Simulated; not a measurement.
## La_In in In2O3 (R-3c): charge-transition levels and formation energies

Aim: at which Fermi levels does La_In in In2O3 (R-3c) change its charge? The model is a cell of 80 host atoms with 1 In taken out and 1 La put in.

Main program and level: unnamed code; place-levels on r2SCAN runs: charge-transition levels and formation energies with image-charge correction and potential alignment at the atomic sites; PAW set soft_1.

Experimental background.

“Fabrication and performance enhancement of an In2O3/BiVO4 heterojunction for N-butanol gas sensing applications” (2024, pmc:11650617) reports for In2O3, rhombohedral (corundum-type), from the matched diffraction card and hexagonal indexing, by UV-visible absorption, Tauc-type extrapolation (hydrothermally grown microspheres, annealed at 400 C): band gap (optical gap from linear extrapolation of the absorption edge) 3.08 eV [Tauc-type extrapolation of powder absorption edge; transition type (direct or indirect) …].

Most raw output is cut from this account.

### Step 1. The starting structure

The cell holds 80 atoms: 31 In, 1 La and 48 O. Cell: a = 11.607 Å, b = 11.607 Å, c = 11.607 Å, α = 56.7°, β = 56.7°, γ = 56.7°. It derives from In2O3 (space group R-3c). Nearest the centre at fractional (0.429, 0.429, 0.429): La2 at 0.00 Å, O50 at 2.13 Å, O28 at 2.13 Å, O19 at 2.13 Å, O27 at 2.26 Å, O16 at 2.26 Å, O45 at 2.26 Å, In1 at 3.12 Å.

Screening for the image-charge correction: ε∞ = (5.22, 5.22, 4.98), ε0 = (12.14, 12.14, 15.15), computed on the host (DFPT, PBEsol, on the r2SCAN cell), and a cell off the functional's own equilibrium shifts the ionic part.

The cell's shortest repeat is 11.0 Å.

### Step 2. What was run first

A transition level is the Fermi level at which two charge states cost the same, so each charge needs its own total energy, at its own relaxed structure.

Each atom starts 0.05 Å or so off its site in a random direction: a symmetric start keeps its symmetry, and would miss off-centre moves and Jahn–Teller distortions. Forces are taken at one point at (¼, ¼, ¼). The cell holds 1 electron more than the neutral one, with a uniform background that keeps it neutral on the whole. The electron count is odd, so at least one spin is unpaired; this run locks the moment at 1 μB.

The sampling was tested on the host first: at the k-points planned (1x1x1 shifted 0.25 0.25 0.25) its energy lies 0.006 eV an atom from the dense-mesh value, under the bound of 0.02 eV set for this test; that bounds the host's error, not the defect's.

One state's input; the others differ in charge, spin, start and seed, and in occupations where the table says so.

Contents of qm1_M1.relax/input.yaml:

```yaml
crystal:
  lattice:
    - [5.50869548, 3.18044685, 9.70899349]
    - [-5.50869548, 3.18044685, 9.70899349]
    - [0.0, -6.36089361, 9.70899352]
  atoms:
    - { symbol: In, position: [0.32146711, 0.32146711, 0.32146711] }
    - { symbol: La, position: [0.42853289, 0.42853289, 0.42853289] }
[... 8 atom lines left out ...]
    - { symbol: In, position: [0.32146711, 0.32146711, 0.82146711] }
[... 4 atom lines left out ...]
    - { symbol: O, position: [0.375, 0.22670556, 0.52329444] }
[... 1 atom line left out ...]
    - { symbol: O, position: [0.47670556, 0.125, 0.77329444] }
    - { symbol: O, position: [0.27329444, 0.47670556, 0.625] }
[... 1 atom line left out ...]
    - { symbol: In, position: [0.32146711, 0.82146711, 0.32146711] }
[... 5 atom lines left out ...]
    - { symbol: O, position: [0.22670556, 0.52329444, 0.375] }
    - { symbol: O, position: [0.47670556, 0.625, 0.27329444] }
[... 1 atom line left out ...]
    - { symbol: O, position: [0.125, 0.77329444, 0.47670556] }
[... 3 atom lines left out ...]
    - { symbol: In, position: [0.07146711, 0.57146711, 0.57146711] }
[... 1 atom line left out ...]
    - { symbol: O, position: [0.375, 0.72670556, 0.52329444] }
[... 4 atom lines left out ...]
    - { symbol: In, position: [0.82146711, 0.32146711, 0.32146711] }
[... 3 atom lines left out ...]
    - { symbol: O, position: [0.52329444, 0.375, 0.22670556] }
[... 3 atom lines left out ...]
    - { symbol: O, position: [0.77329444, 0.47670556, 0.125] }
    - { symbol: O, position: [0.625, 0.27329444, 0.47670556] }
[... 3 atom lines left out ...]
    - { symbol: In, position: [0.57146711, 0.07146711, 0.57146711] }
    - { symbol: O, position: [0.52329444, 0.375, 0.72670556] }
[... 8 atom lines left out ...]
    - { symbol: In, position: [0.57146711, 0.57146711, 0.07146711] }
[... 2 atom lines left out ...]
    - { symbol: O, position: [0.72670556, 0.52329444, 0.375] }
[... 12 atom lines left out ...]
    - { symbol: O, position: [0.625, 0.77329444, 0.97670556] }
  host:
    repeats: [2, 2, 2]
    atoms:
      - { symbol: In, position: [0.64293421, 0.64293421, 0.64293421] }
      - { symbol: In, position: [0.85706579, 0.85706579, 0.85706579] }
      # ... 8 more atoms of the perfect host
total_charge: -1
basis:
  ecutwfc: 500
  xc_grid: 2
hamiltonian:
  xc: r2scan
  pseudopotentials: { kind: paw, paw: { folder: soft_1 } }
kpoints:
  mp_grid: { grid: [1, 1, 1], shift: [0.25, 0.25, 0.25] }
magnetization:
  spin_polarized: true
  initial_magnetization: 1
  spin_locking: { lock_magnetization: hard }
scf:
  occupations: { method: fixed }
  max_iter: 80
output:
  forces: true
  charged_corrections:
    epsilon: [5.22, 5.22, 4.98]
    static_epsilon: [12.14, 12.14, 15.15]
    defect_position: [0.428533, 0.428533, 0.428533]
relax:
  f_tol: 0.02
  max_steps: 80
  random_displacement: { amplitude: 0.05, seed: 3750 }
checkpoint:
  write: "../qm1_M1.relax.run"
  compress: false
  write_wavefunctions: true
  write_every: 100000
```

Launch:

```console
> dft run input.yaml --threads 8 --pin off --max-ram 15073MiB --backend cpu --events-out ev --progress --plain --runs-dir out
```

The relaxed structure is kept and the sampling changed to a 2×2×2 shifted mesh.

The run of this state that the levels use, under r2SCAN:

Contents of qm1_M1.point/input.yaml:

```yaml
crystal:
  checkpoint: "../qm1_M1.relax.run"
  host: checkpoint
total_charge: -1
basis:
  ecutwfc: 500
  xc_grid: 2
hamiltonian:
  xc: r2scan
  pseudopotentials: { kind: paw, paw: { folder: soft_1 } }
kpoints:
  mp_grid: { grid: [2, 2, 2], shift: [0.5, 0.5, 0.5] }
magnetization:
  spin_polarized: true
  initial_magnetization: 1
  spin_locking: { lock_magnetization: hard }
scf:
  occupations: { method: fermi_dirac, width: 0.01 }
  max_iter: 80
output:
  forces: true
  eigenvalues: true
  charged_corrections:
    epsilon: [5.22, 5.22, 4.98]
    static_epsilon: [12.14, 12.14, 15.15]
    defect_position: [0.428533, 0.428533, 0.428533]
  eigenstates: { localisation: true }
  populations: true
  efg: {}
  band_densities: [{ bands: [v1, v1] }, { bands: [c1, c1] }]
  write_density: true
  write_potential: true
  volumetric_format: npy
  elf: true
checkpoint:
  read: "../qm1_M1.relax.run"
  write: "../qm1_M1.point.run"
  compress: false
  write_wavefunctions: false
  write_every: 100000
```

Relaxations under r2SCAN at one point at (¼, ¼, ¼); times on 8 threads of Arm Neoverse V1, shared host:

```
charge  moment (μB)  occupations    outcome  steps  largest displacement against the far atoms (Å)     time
    −1            1        fixed  converged      6                                            0.27  5.7 min
     0            0        fixed  converged      6                                            0.27  2.6 min
    +1            1        fixed  converged      8                                            0.31   10 min
```

Single points under r2SCAN at a 2×2×2 shifted mesh; times on 8 threads of Arm Neoverse V1, shared host:

```csv
charge,moment (μB),occupations,outcome,time
−1,1,fermi-dirac,converged,5.5 min
0,0,fermi-dirac,converged,2.6 min
+1,1,fermi-dirac,converged,9 min
```

Distances (Å) from La2 to the nearest atoms after relaxation with r2SCAN:

```
charge  moment (μB)      1.      2.      3.      4.      5.      6.
    −1            1  O 2.28  O 2.28  O 2.28  O 2.51  O 2.51  O 2.51
     0            0  O 2.28  O 2.28  O 2.28  O 2.51  O 2.51  O 2.51
    +1            1  O 2.28  O 2.28  O 2.28  O 2.49  O 2.49  O 2.51
```

### Step 3. Placing the levels, r2SCAN

A charged cell interacts with its images and the background, and its potential has another zero than the host's. place-levels removes the first by a point-charge model, screened by the static dielectric constant since the ions have relaxed around the charge, and the second by comparing potentials at atoms far from the defect.

The host is a run of the defect-free crystal in the same cutoffs, grids and k-points, so that basis and sampling errors cancel in part in the differences. The host is run in a cell of 10 atoms on a matching mesh. Its band edges are searched through the zone by a band path, so the gap is smaller than, or equal to, that on the mesh. Chemical potentials are energies per atom of In (body-centred tetragonal) and La (dhcp), run with the same functional and cutoff.

Contents of levels.point.yaml:

```yaml
host:
  run: host.point.run
states: [qm1_M1.point.run, q0.point.run, qp1_M1.point.run]
geometry_from:
  qm1_M1.point.run: qm1_M1.relax.run
  q0.point.run: q0.relax.run
  qp1_M1.point.run: qp1_M1.relax.run
  host.point.run: host.relax.run
chemical_potentials:
  In:
    energy: -5611.882005
    dataset: <sha256 of the dataset>
  La:
    energy: -6264.872275
    dataset: "<sha256 of the dataset>"
epsilon: [5.22, 5.22, 4.98]
static_epsilon: [12.14, 12.14, 15.15]
vertical:
  - { from: qm1_M1.point.run, to: qm1_M1.point_neutral.run }
  - { from: qp1_M1.point.run, to: qp1_M1.point_neutral.run }
```

Launch:

```console
> dft place-levels levels.point.yaml -- --threads 8 --pin off --max-ram 15073MiB
```

Wall time 0.44 s (8 threads of Arm Neoverse V1, shared host).

Levels between the charges placed, in eV above the valence top:

|  | gap (eV) | (+1/0) | (0/−1) |
| --- | --- | --- | --- |
| r2SCAN | 1.80 | -0.01 | 1.82 |

Corrections by state:

```csv
charge,moment (μB),image terms and alignment (eV),band filling (eV),ε used,"over the lowest of its charge, as the program ranks them, band filling apart (eV)"
+1,1.0,0.248,-,"principal values (12.14, 12.14, 15.15)",0.000
0,0.0,0.000,-,-,0.000
−1,1.0,-0.035,-1.389,"principal values (12.14, 12.14, 15.15)",0.000
```

The charged structures listed were also run neutral, and place-levels reads from each pair, by the potential or the spins, how wide the charge is by which they differ; that can be the carrier of either run.

```
charge  rms radius (Å)  spread where it is widest against the cell (Å)  wide from (Å)  reading
    +1             4.3                                            2.84           1.57     wide
    −1             6.6                                            3.81           1.57     wide
```

The neutral runs of these pairs need not share the spin of the lowest neutral state, and very wide values only mean spread over the cell.

From the program's caveats on the states, each cut to its opening words:

- charge +1 (1 μB): it parts from the run at its places by a charge that spreads by about 2.8 Å along one vector (1.6 Å or more is wide), by its potential at epsilon [5.22, 5.22, [...]
- charge +1 (1 μB): its displacements don't fall off away from the defect: farther atoms stand 0.016 Å off the host's places
- charge +1 (1 μB), −1 (1 μB): flagged: stability check not made
- charge 0: its alignment with the host at atomic sites is doubtful: the mean over the far sites moves by -0.0568 eV from their farther parts to their nearer, more than [...]
- charge −1 (1 μB): it parts from the run at its places by a charge that spreads by about 3.8 Å along one vector (1.6 Å or more is wide), by its potential at epsilon [5.22, 5.22, [...]
- charge −1 (1 μB): a band-filling correction moves a carrier to the host's band edge, which changes its energy by -1.389 eV
- charge −1 (1 μB): its alignment with the host at atomic sites is doubtful: the mean over the far sites moves by -0.0731 eV from their farther parts to their nearer, more than [...]
- charge −1 (1 μB): its moments are held at its close (magnetization.spin_locking), by a field of 0.471 eV a Bohr magneton, and its energy and levels are of the state that this [...]

The host's formation energy from the elements is -1.822 eV per atom; it sets how far the chemical potentials can move.

Formation energies (eV), In-rich (Δμ(In) = 0.00 eV, Δμ(O) = -3.04 eV, Δμ(La) = 0.00 eV):

```csv
charge,Fermi level at the valence top,at the conduction bottom
+1,-3.84,-2.04
0,-3.84,-3.84
−1,-2.03,-3.83
```

Formation energies (eV), O-rich (Δμ(O) = 0.00 eV, Δμ(In) = -4.56 eV, Δμ(La) = 0.00 eV):

```csv
charge,Fermi level at the valence top,at the conduction bottom
+1,-8.39,-6.59
0,-8.40,-8.40
−1,-6.58,-8.38
```

### Step 4. The same at the relaxations' own k-points

The relaxations' own energies give the levels at their sampling, for comparison.

Contents of levels.relax_mesh.yaml:

```yaml
host:
  run: host.relax.run
states: [qm1_M1.relax.run, q0.relax.run, qp1_M1.relax.run]
chemical_potentials:
  In:
    energy: -5611.882005
    dataset: <sha256 of the dataset>
  La:
    energy: -6264.872275
    dataset: "<sha256 of the dataset>"
```

Launch:

```console
> dft place-levels levels.relax_mesh.yaml -- --threads 8 --pin off --max-ram 15073MiB
```

It took 0.15 s on 8 threads.

Levels between neighbouring charges, in eV above the valence top:

|  | gap (eV) | (+1/0) | (0/−1) |
| --- | --- | --- | --- |
| one point at (¼, ¼, ¼) | 1.80 | 0.02 | 1.81 |
| a 2×2×2 shifted mesh | 1.80 | -0.01 | 1.82 |

Going from one point at (¼, ¼, ¼) to a 2×2×2 shifted mesh moves the levels that carry no band-filling term by up to 0.02 eV and formation energies against the elements by up to 0.06 eV; band-filling terms, which differ between samplings, are in these energies.

### Step 5. Results

```json
{"gap of the host": "1.80 eV (r2SCAN)", "level (plus 1/0)": "0.01 eV below the valence top", "level (0/minus 1)": "1.82 eV above the valence top, past the conduction bottom (3.20 eV above the valence top without the band-filling term)", "lowest of the charges placed, just above the valence top (0.02 eV)": "0", "lowest of the charges placed, just below the conduction bottom (0.02 eV)": "0", "lowest formation energy at mid-gap of the charges run, In-rich": "-3.84 eV", "lowest formation energy at mid-gap of the charges run, O-rich": "-8.40 eV"}
```

What this shows: Of the charges placed (−1, 0 and +1), 0 is the lowest from 0.02 eV above the valence top to 0.02 eV below the conduction bottom, a gap of 1.80 eV. (+1/0) lies 0.01 eV from a band edge, less than the doubt on such levels. States placed: +1 at 1 μB; 0 at 0 μB; −1 at 1 μB. Other spin states or structures, where not listed, weren't placed. The program finds carriers beyond a band edge of the host and adds a band-filling term at charge −1 (-1.39 eV); steps to such a charge show no bound level, and a defect level inside a band would be read the same way. La is taken at its element; compounds, which aren't counted here, bound the chemical potentials and would shift these formation energies. The lowest formation energy (In-rich and O-rich) is negative across the gap, so the defect would form by itself: these chemical potentials lie beyond what competing compounds allow, or the host is unstable against it. Going from one point at (¼, ¼, ¼) to a 2×2×2 shifted mesh moves the levels that carry no band-filling term by up to 0.02 eV and formation energies against the elements by up to 0.06 eV; band-filling terms, which differ between samplings, are in these energies. The program doubts the alignment of potentials for at least one state, a sign that the cell is small. What this leaves open: r2SCAN makes the gap too small and tends to spread out bound carriers; where a gas molecule sets a chemical potential or the host's formation energy, its binding is uncorrected; spin–orbit coupling, which can matter with heavy atoms, is left out.

Calculation against experiment:

```
                                                                                                 quantity  measured           r2SCAN
band gap (least gap of the host; the measured gap is an optical one, which needn't be the least gap) (eV)      3.08  1.80 (-1.28 eV)
```

Measured values from pmc:11650617 (2024).

Verdict: The band gap is off by -1.28 eV. Local and semilocal functionals usually give gaps below the measured ones. An optical gap can lie under the band gap by the exciton's binding. Spin-orbit coupling, left out here, can change the gap with such heavy elements. Zero-point and thermal motion shift the measured gap.

[Logs are printed without paths, hosts, clocks, repeated set-up lines and the standing remarks that a program may print on its own settings, such as how far it seeks lower states.]

[Hosts, paths, dates, database ids (printed as entryN), source tags and the programs' standing remarks are cut or masked in the printed files.]

[Where a table of states has a column of steps, it counts the stored structures, which are thinned; the runs took as many ionic steps or more.]

[A defect's name tells the site on which it was built; relaxed atoms can leave that site.]

[For some hosts the program warned that the k-mesh of the response run may be too coarse for force constants and the static dielectric constant; such warnings are not shown here.]
